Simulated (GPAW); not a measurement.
**BeTe: what the settings do to the optical spectrum**

Settings are changed, step by step, from a base run on BeTe. The cell comes from an older database entry, whose edges can differ from later determinations, mostly by under a per cent.

Method: DFT, PBE, plane-wave PAW (GPAW data sets), scalar-relativistic, RPA, optical limit, in GPAW 26.7.0.

The database entry behind the starting cell differs from later determinations by our own check (an axis about 1.5 % short against later determinations), so it need not match the best structure at ambient conditions.

### Step 1. The structure

Symmetry: F-43m, No. 216, cubic system. Conventional cell: a = 5.540 Å, b = 5.540 Å, c = 5.540 Å, α = 90.00°, β = 90.00°, γ = 90.00°. Nearest to Te lie 4 Be at 2.40 Å. Nearest to Be lie 4 Te at 2.40 Å. Farther neighbours and most contacts between anions are not listed.

Coordinates:

```cif
data_structure
_symmetry_space_group_name_H-M 'F-43m'
_symmetry_Int_Tables_number 216
_cell_length_a 5.5400
_cell_length_b 5.5400
_cell_length_c 5.5400
_cell_angle_alpha 90.000
_cell_angle_beta 90.000
_cell_angle_gamma 90.000
_cell_volume 170.03
loop_
_atom_site_label
_atom_site_type_symbol
_atom_site_symmetry_multiplicity
_atom_site_Wyckoff_symbol
_atom_site_fract_x
_atom_site_fract_y
_atom_site_fract_z
_atom_site_occupancy
Te1 Te 4 c 0.25000 0.25000 0.25000 1
Be1 Be 4 a 0.00000 0.00000 0.00000 1
```

### Step 2. Ground state

The self-consistent density comes first; it also tells whether there is a gap, which decides the occupations and the need for a Drude term.

This step: DFT, PBE, plane-wave PAW (GPAW data sets), scalar-relativistic, ground state (GPAW 26.7.0).

Input file gs.py:

```python
from ase import Atoms
from ase.dft.bandgap import bandgap
from gpaw import GPAW, PW, FermiDirac

atoms = Atoms(['Te', 'Be'],
              cell=[[0.000000000000, 2.770000000000, 2.770000000000],
                    [2.770000000000, 0.000000000000, 2.770000000000],
                    [2.770000000000, 2.770000000000, 0.000000000000]],
              scaled_positions=[[0.750000000000, 0.750000000000, 0.750000000000],
                                [0.000000000000, 0.000000000000, 0.000000000000]],
              pbc=[True, True, True])
atoms.calc = GPAW(mode=PW(400), xc='PBE', kpts={'size': (7, 7, 7), 'gamma': True},
                  occupations=FermiDirac(0.05), maxiter=150, txt='gs.txt')
print('energy (eV)', atoms.get_potential_energy())
print('Fermi level (eV)', atoms.calc.get_fermi_level())
print('valence electrons', atoms.calc.get_number_of_electrons())
print('gap (eV)', bandgap(atoms.calc, output=None)[0])
print('direct gap (eV)', bandgap(atoms.calc, direct=True, output=None)[0])
atoms.calc.write('gs.gpw')
```

On the command line:

```sh
> OMP_NUM_THREADS=1 python gs.py
```

Numbers of over 12 decimals in the logs are rounded to 6 here.

What it wrote:

```text
__  _  _
 | _ |_)|_||  |
 |__||  | ||/\| - 26.7.0

Versions:
  Python: 3.12.14
  ASE:    3.29.0
  Numpy:  2.5.5
  Scipy:  1.18.1
  Libxc:  7.0.0

Input parameters:
  mode=PW(ecut=400.0),
  kpts=MonkhorstPack(size=(7, 7, 7), gamma=True),
  maxiter=150,
  occupations=Occupations(name='fermi-dirac', width=0.05, fixmagmom=False),
  xc=XC(name='PBE')

Diagonalizing LCAO Hamiltonian
Converting LCAO to pw mode

[...]
|          6 |         9.148 |     0.000 |
|          7 |         9.765 |     0.000 |

Gap: 1.919 eV
Transition (v -> c):
  (s=0, k=0, n=3, [0.00, 0.00, 0.00]) -> (s=0, k=16, n=4, [0.43, 0.43, 0.00])
Direct/indirect transitions are different
Direct gap: 3.584 eV
Transition at: (s=0, k=0, n=3, [0.00, 0.00, 0.00])

--- standard output ---
energy (eV) -7.590346
Fermi level (eV) 6.489019
valence electrons 8.0
gap (eV) 1.918921
direct gap (eV) 3.583906
[key lines of the parts left out:]
Converged in 8 steps
Free energy:      -7.590346
dipole moment: (-0.408313, -0.408313, -0.408313)  # |e|*Ang
```

Wall time 2.9 s (1 thread of Arm Neoverse V2, shared host); peak memory 0.12 GiB.

Numbers from this step:

```
energy                 : -7.590 eV
Fermi energy           : 6.489 eV
gap on the k-mesh      : 1.919 eV
direct gap on the mesh : 3.584 eV
electrons              : 8
```

There is a gap, 1.92 eV on this mesh (points off the mesh can give less), so no carriers' term is needed.

### Step 3. Bands for the response

At the fixed density, many empty bands are solved on the mesh of the response, since the spectrum sums over them.

This step: DFT, PBE, plane-wave PAW (GPAW data sets), scalar-relativistic, bands at fixed density (GPAW 26.7.0).

Input file nscf.py:

```python
from ase.dft.bandgap import bandgap
from gpaw import GPAW, FermiDirac

calc = GPAW('gs.gpw').fixed_density(kpts={'size': (16, 16, 16), 'gamma': True}, nbands=33, convergence={'bands': 27},
                                    occupations=FermiDirac(0.001), txt='nscf.txt')
print('gap (eV)', bandgap(calc, output=None)[0])
print('direct gap (eV)', bandgap(calc, direct=True, output=None)[0])
print('top band over the Fermi level (eV)', min(calc.get_eigenvalues(kpt=k)[26] for k in range(len(calc.get_ibz_k_points()))) - calc.get_fermi_level())
calc.write('full.gpw', mode='all')
```

On the command line:

```sh
> OMP_NUM_THREADS=1 python nscf.py
```

What it wrote:

```text
Diagonalizing LCAO Hamiltonian
Converting LCAO to pw mode
convergence criteria:
- Maximum integral of absolute [eigenst]ate change: 4e-08 eV^2 / valence electron
maximum number of iterations: 150

SCF iterations
|iter     |      energy | eigst |  dens |
|iter:   1||             | +3.48 |       |
|iter:   2||             | +1.96 |       |
|iter:   3||             | +0.02 |       |
[...]
|iter:   8||             | -5.99 |       |
|iter:   9||             | -6.94 |       |
|iter:  10||             | -7.49c|       |
SCF steps: 10
  __  _  _
 | _ |_)|_||  |
 |__||  | ||/\| - 26.7.0

Versions:
  Python: 3.12.14
  ASE:    3.29.0
  Numpy:  2.5.5
  Scipy:  1.18.1
  Libxc:  7.0.0

Input parameters:
  mode=PW(ecut=400.0),
  convergence={'bands': 27},
  gpts=array([20, 20, 20]),
  kpts=MonkhorstPack(size=(16, 16, 16), gamma=True),
  maxiter=150,
  nbands=33,
  occupations=Occupations(name='fermi-dirac', width=0.001, fixmagmom=False),
  parallel={},
  xc=XC(name='PBE')

--- standard output ---
gap (eV) 1.856752
direct gap (eV) 3.583906
top band over the Fermi level (eV) 27.462277
```

Elapsed: 56 s, on 1 thread; peak memory 0.21 GiB.

Read-outs, printed or worked out from the files:

| Quantity | Value |
| --- | --- |
| gap on the k-mesh | 1.857 eV |

### Step 4. Dielectric function, RPA

Transitions between filled and empty bands, summed over the zone, give the optical response, so mesh, band count and broadening shape it.

The induced potential is part of this response.

This step: DFT, PBE, plane-wave PAW (GPAW data sets), scalar-relativistic, RPA, optical limit (GPAW 26.7.0).

Input file df.py:

```python
from gpaw.response.df import DielectricFunction

df = DielectricFunction('full.gpw', frequencies={'type': 'nonlinear', 'domega0': 0.03, 'omega2': 8},
                        ecut=50,
                        eta=0.1,
                        nbands=27,
                        txt='df.txt')
for direction in ['x']:
    df.get_dielectric_function(xc='RPA', direction=direction, filename=f'df_{direction}.csv')
```

On the command line:

```sh
> OMP_NUM_THREADS=1 python df.py
```

What it wrote:

```text
Using integrator: PointIntegrator
NonLinearFrequencyDescriptor(from 0.000 to 48.339 eV, 461 points)
Nonperiodic BCs:  [False False False]
Using integrator: PointIntegrator
NonLinearFrequencyDescriptor(from 0.000 to 48.339 eV, 461 points)
Nonperiodic BCs:  [False False False]

Calculating chi0 body with:
    Ground state adapter containing:
    Number of spins: 1
    Number of kpoints: 4096
    Number of irreducible kpoints: 145
    Number of completely occupied states: 4
    Number of partially occupied states: 4

    Linear response parametrization:
    q_c: [0.0, 0.0, 0.0]
[...]
Calculating chi0 optical extensions with:
    Ground state adapter containing:
    Number of spins: 1
    Number of kpoints: 4096
    Number of irreducible kpoints: 145
    Number of completely occupied states: 4
    Number of partially occupied states: 4

    Linear response parametrization:
    Number of frequency points: 461
    Planewave cutoff: 50.0
    Number of bands: 27
    Number of planewaves: 27
    Broadening (eta): 0.1
Integrating chi0 head and wings.

Symmetries of q_c:
    Direct symmetries (Uq -> q): 24
    Indirect symmetries (TUq -> q): 24
In total 48 allowed symmetries.

145 groups of equivalent kpoints. 96.4599609375% reduction.

Integral kind: spectral function wings
```

The job ended after 6.2 s (1 thread; peak memory 0.19 GiB).

Read-outs, printed or worked out from the files:

* electronic dielectric constant ε∞, mean over x, y and z (by symmetry where fewer were run): 7.024
* main peak of Im epsilon, first axis: 5.483 eV

The Im ε, E ∥ x has structure finer than the step of the table below, so its rows give means over 0.5 eV, whole bins alone (the curve runs from 0 to 15.0 eV). Peaks (eV: height): 5.12: 22.8, 5.47: 23.2.

Values under the direct gap are tails of Lorentzian lines. The Im ε, E ∥ x by photon energy; means over each step:

```csv
photon energy (eV),"Im ε, E ∥ x"
0.5,0.0207
1.0,0.0441
1.5,0.0739
2.0,0.117
2.5,0.189
3.0,0.350
3.5,1.34
4.0,5.29
4.5,10.6
5.0,18.9
5.5,18.3
6.0,10.5
6.5,10.1
7.0,6.34
7.5,4.08
8.0,3.99
8.5,3.13
9.0,2.24
9.5,2.18
10.0,1.89
10.5,1.58
11.0,1.24
11.5,1.26
12.0,0.934
12.5,0.945
13.0,0.762
13.5,0.670
14.0,0.687
14.5,0.549
```

### Step 5. Broadening, 0.5 eV

The broadening is typed; it stands in for lifetimes and for the finite mesh, and it sets peak heights.

df.py: that of step 4 with these lines changed.

```diff
@@ -4,3 +4,3 @@
                         ecut=50,
-                        eta=0.1,
+                        eta=0.5,
                         nbands=27,
```

On the command line:

```sh
> OMP_NUM_THREADS=1 python df.py
```

What it wrote:

```text
Using integrator: PointIntegrator
NonLinearFrequencyDescriptor(from 0.000 to 48.339 eV, 461 points)
Nonperiodic BCs:  [False False False]
Using integrator: PointIntegrator
NonLinearFrequencyDescriptor(from 0.000 to 48.339 eV, 461 points)
Nonperiodic BCs:  [False False False]

Calculating chi0 body with:
    Ground state adapter containing:
    Number of spins: 1
    Number of kpoints: 4096
    Number of irreducible kpoints: 145
    Number of completely occupied states: 4
    Number of partially occupied states: 4

    Linear response parametrization:
    q_c: [0.0, 0.0, 0.0]
[...]
Calculating chi0 optical extensions with:
    Ground state adapter containing:
    Number of spins: 1
    Number of kpoints: 4096
    Number of irreducible kpoints: 145
    Number of completely occupied states: 4
    Number of partially occupied states: 4

    Linear response parametrization:
    Number of frequency points: 461
    Planewave cutoff: 50.0
    Number of bands: 27
    Number of planewaves: 27
    Broadening (eta): 0.5
Integrating chi0 head and wings.

Symmetries of q_c:
    Direct symmetries (Uq -> q): 24
    Indirect symmetries (TUq -> q): 24
In total 48 allowed symmetries.

145 groups of equivalent kpoints. 96.4599609375% reduction.

Integral kind: spectral function wings
```

The job ended after 5.7 s (1 thread; peak memory 0.19 GiB).

Read-outs, printed or worked out from the files:

```
electronic dielectric constant ε∞, mean over x, y and z (by symmetry where fewer were run) : 6.976
main peak of Im epsilon, first axis                                                        : 5.264 eV
```

The Im ε has structure finer than the step of the table below, so its rows give means over 0.5 eV, whole bins alone (the curve runs from 0 to 15.0 eV). Peaks (eV: height): base run 5.12: 22.8, 5.47: 23.2; broadening, 0.5 eV 5.27: 13.8.

The runs together. Table of Im ε by photon energy; means over each step:

```csv
photon energy (eV),base run,"broadening, 0.5 eV"
0.5,0.0207,0.101
1.0,0.0441,0.216
1.5,0.0739,0.359
2.0,0.117,0.563
2.5,0.189,0.893
3.0,0.350,1.53
3.5,1.34,2.97
4.0,5.29,5.73
4.5,10.6,9.44
5.0,18.9,13.0
5.5,18.3,13.2
6.0,10.5,10.5
6.5,10.1,8.55
7.0,6.34,6.53
7.5,4.08,4.92
8.0,3.99,4.03
8.5,3.13,3.31
9.0,2.24,2.69
9.5,2.18,2.31
10.0,1.89,2.01
10.5,1.58,1.72
11.0,1.24,1.47
11.5,1.26,1.30
12.0,0.934,1.12
12.5,0.945,1.00
13.0,0.762,0.880
13.5,0.670,0.784
14.0,0.687,0.720
14.5,0.549,0.645
```

ε∞ goes from 7.02 to 6.98 and the main peak goes from 5.48 to 5.26 eV, at about the same cost with the bands' step included (this step alone took 5.7 s, against 6.2 s).

### Step 6. Long-range kernel, α = 0.8 with scissors of 1 eV

A model kernel that shifts strength to the edge, as excitons do.

This step: DFT, PBE, plane-wave PAW (GPAW data sets), scalar-relativistic, linear-response TDDFT with the long-range kernel, α = 0.8, optical limit (GPAW 26.7.0).

Input file df.py:

```python
from gpaw.response.df import DielectricFunction

df = DielectricFunction('full.gpw', frequencies={'type': 'nonlinear', 'domega0': 0.03, 'omega2': 8},
                        ecut=50,
                        eta=0.1,
                        nbands=27,
                        eshift=1,
                        txt='df.txt')
for direction in ['x']:
    df.get_dielectric_function(xc='LR0.8', direction=direction, filename=f'df_{direction}.csv')
```

On the command line:

```sh
> OMP_NUM_THREADS=1 python df.py
```

What it wrote:

```text
Using integrator: PointIntegrator
NonLinearFrequencyDescriptor(from 0.000 to 48.339 eV, 461 points)
Nonperiodic BCs:  [False False False]
Using integrator: PointIntegrator
NonLinearFrequencyDescriptor(from 0.000 to 48.339 eV, 461 points)
Nonperiodic BCs:  [False False False]

Calculating chi0 body with:
    Ground state adapter containing:
    Number of spins: 1
    Number of kpoints: 4096
    Number of irreducible kpoints: 145
    Number of completely occupied states: 4
    Number of partially occupied states: 4

    Linear response parametrization:
    q_c: [0.0, 0.0, 0.0]
[...]
Calculating chi0 optical extensions with:
    Ground state adapter containing:
    Number of spins: 1
    Number of kpoints: 4096
    Number of irreducible kpoints: 145
    Number of completely occupied states: 4
    Number of partially occupied states: 4

    Linear response parametrization:
    Number of frequency points: 461
    Planewave cutoff: 50.0
    Number of bands: 27
    Number of planewaves: 27
    Broadening (eta): 0.1
Integrating chi0 head and wings.

Symmetries of q_c:
    Direct symmetries (Uq -> q): 24
    Indirect symmetries (TUq -> q): 24
In total 48 allowed symmetries.

145 groups of equivalent kpoints. 96.4599609375% reduction.

Integral kind: spectral function wings
```

Run time: 6.2 s. Hardware: 1 thread; peak memory 0.19 GiB.

This step gave:

```
electronic dielectric constant ε∞, mean over x, y and z (by symmetry where fewer were run) : 8.737
main peak of Im epsilon, first axis                                                        : 4.739 eV
```

The Im ε has structure finer than the step of the table below, so its rows give means over 0.5 eV, whole bins alone (the curve runs from 0 to 15.0 eV). Peaks (eV: height): base run 5.12: 22.8, 5.47: 23.2; long-range kernel, α = 0.8 with scissors of 1 eV 4.75: 45.1.

The runs together. Im ε against photon energy; means over each step:

| photon energy (eV) | base run | long-range kernel, α = 0.8 with scissors of 1 eV |
| --- | --- | --- |
| 0.5 | 0.0207 | 0.0274 |
| 1.0 | 0.0441 | 0.0581 |
| 1.5 | 0.0739 | 0.0967 |
| 2.0 | 0.117 | 0.151 |
| 2.5 | 0.189 | 0.235 |
| 3.0 | 0.350 | 0.389 |
| 3.5 | 1.34 | 0.733 |
| 4.0 | 5.29 | 1.94 |
| 4.5 | 10.6 | 19.4 |
| 5.0 | 18.9 | 39.4 |
| 5.5 | 18.3 | 23.1 |
| 6.0 | 10.5 | 11.7 |
| 6.5 | 10.1 | 6.83 |
| 7.0 | 6.34 | 5.03 |
| 7.5 | 4.08 | 4.75 |
| 8.0 | 3.99 | 3.07 |
| 8.5 | 3.13 | 2.30 |
| 9.0 | 2.24 | 2.44 |
| 9.5 | 2.18 | 1.98 |
| 10.0 | 1.89 | 1.49 |
| 10.5 | 1.58 | 1.54 |
| 11.0 | 1.24 | 1.37 |
| 11.5 | 1.26 | 1.15 |
| 12.0 | 0.934 | 0.946 |
| 12.5 | 0.945 | 0.982 |
| 13.0 | 0.762 | 0.735 |
| 13.5 | 0.670 | 0.765 |
| 14.0 | 0.687 | 0.620 |
| 14.5 | 0.549 | 0.562 |

ε∞ goes from 7.02 to 8.74 and the main peak, at 5.48 eV before, now lies at 4.74 eV, at about the same cost with the bands' step included (this step alone took 6.2 s, against 6.2 s). Kernel and scissors change together here, so their effects are mixed.

### Step 7. Local-field cutoff, 100 eV

Local fields come from the short-wavelength part of the response; the cutoff sets how many plane waves describe it.

This step: DFT, PBE, plane-wave PAW (GPAW data sets), scalar-relativistic, RPA, optical limit (GPAW 26.7.0).

Input file df.py:

```python
from gpaw.response.df import DielectricFunction

df = DielectricFunction('full.gpw', frequencies={'type': 'nonlinear', 'domega0': 0.03, 'omega2': 8},
                        ecut=100,
                        eta=0.1,
                        nbands=27,
                        txt='df.txt')
for direction in ['x']:
    df.get_dielectric_function(xc='RPA', direction=direction, filename=f'df_{direction}.csv')
```

On the command line:

```sh
> OMP_NUM_THREADS=1 python df.py
```

What it wrote:

```text
Using integrator: PointIntegrator
NonLinearFrequencyDescriptor(from 0.000 to 48.339 eV, 461 points)
Nonperiodic BCs:  [False False False]
Using integrator: PointIntegrator
NonLinearFrequencyDescriptor(from 0.000 to 48.339 eV, 461 points)
Nonperiodic BCs:  [False False False]

Calculating chi0 body with:
    Ground state adapter containing:
    Number of spins: 1
    Number of kpoints: 4096
    Number of irreducible kpoints: 145
    Number of completely occupied states: 4
    Number of partially occupied states: 4

    Linear response parametrization:
    q_c: [0.0, 0.0, 0.0]
[...]
Calculating chi0 optical extensions with:
    Ground state adapter containing:
    Number of spins: 1
    Number of kpoints: 4096
    Number of irreducible kpoints: 145
    Number of completely occupied states: 4
    Number of partially occupied states: 4

    Linear response parametrization:
    Number of frequency points: 461
    Planewave cutoff: 100.0
    Number of bands: 27
    Number of planewaves: 113
    Broadening (eta): 0.1
Integrating chi0 head and wings.

Symmetries of q_c:
    Direct symmetries (Uq -> q): 24
    Indirect symmetries (TUq -> q): 24
In total 48 allowed symmetries.

145 groups of equivalent kpoints. 96.4599609375% reduction.

Integral kind: spectral function wings
```

Wall time 8.5 s (1 thread); peak memory 0.44 GiB.

This step gave:

| Item | Value |
| --- | --- |
| electronic dielectric constant ε∞, mean over x, y and z (by symmetry where fewer were run) | 6.854 |
| main peak of Im epsilon, first axis | 5.495 eV |

The Im ε has structure finer than the step of the table below, so its rows give means over 0.5 eV, whole bins alone (the curve runs from 0 to 15.0 eV). Peaks (eV: height): base run 5.12: 22.8, 5.47: 23.2; local-field cutoff, 100 eV 5.12: 21.6, 5.51: 22.7.

The runs together. The Im ε by photon energy; means over each step:

| photon energy (eV) | base run | local-field cutoff, 100 eV |
| --- | --- | --- |
| 0.5 | 0.0207 | 0.0197 |
| 1.0 | 0.0441 | 0.0419 |
| 1.5 | 0.0739 | 0.0700 |
| 2.0 | 0.117 | 0.110 |
| 2.5 | 0.189 | 0.178 |
| 3.0 | 0.350 | 0.327 |
| 3.5 | 1.34 | 1.23 |
| 4.0 | 5.29 | 4.83 |
| 4.5 | 10.6 | 9.56 |
| 5.0 | 18.9 | 17.6 |
| 5.5 | 18.3 | 18.0 |
| 6.0 | 10.5 | 10.5 |
| 6.5 | 10.1 | 10.2 |
| 7.0 | 6.34 | 6.59 |
| 7.5 | 4.08 | 4.22 |
| 8.0 | 3.99 | 4.12 |
| 8.5 | 3.13 | 3.28 |
| 9.0 | 2.24 | 2.32 |
| 9.5 | 2.18 | 2.25 |
| 10.0 | 1.89 | 1.96 |
| 10.5 | 1.58 | 1.64 |
| 11.0 | 1.24 | 1.28 |
| 11.5 | 1.26 | 1.31 |
| 12.0 | 0.934 | 0.972 |
| 12.5 | 0.945 | 0.980 |
| 13.0 | 0.762 | 0.786 |
| 13.5 | 0.670 | 0.688 |
| 14.0 | 0.687 | 0.710 |
| 14.5 | 0.549 | 0.563 |

ε∞ goes from 7.02 to 6.85 and the main peak goes from 5.48 to 5.50 eV, at about the same cost with the bands' step included (this step alone took 8.5 s, against 6.2 s).

[end of part 1 of 2]

[Machine, clock and banner lines and Python warnings are left out of the logs.]

[Logs are printed without paths, hosts, clocks, repeated set-up lines and the standing remarks that a program may print on its own settings, such as how far it seeks lower states.]

[Hosts, paths, dates, database ids (printed as entryN), source tags and the programs' standing remarks are cut or masked in the printed files.]
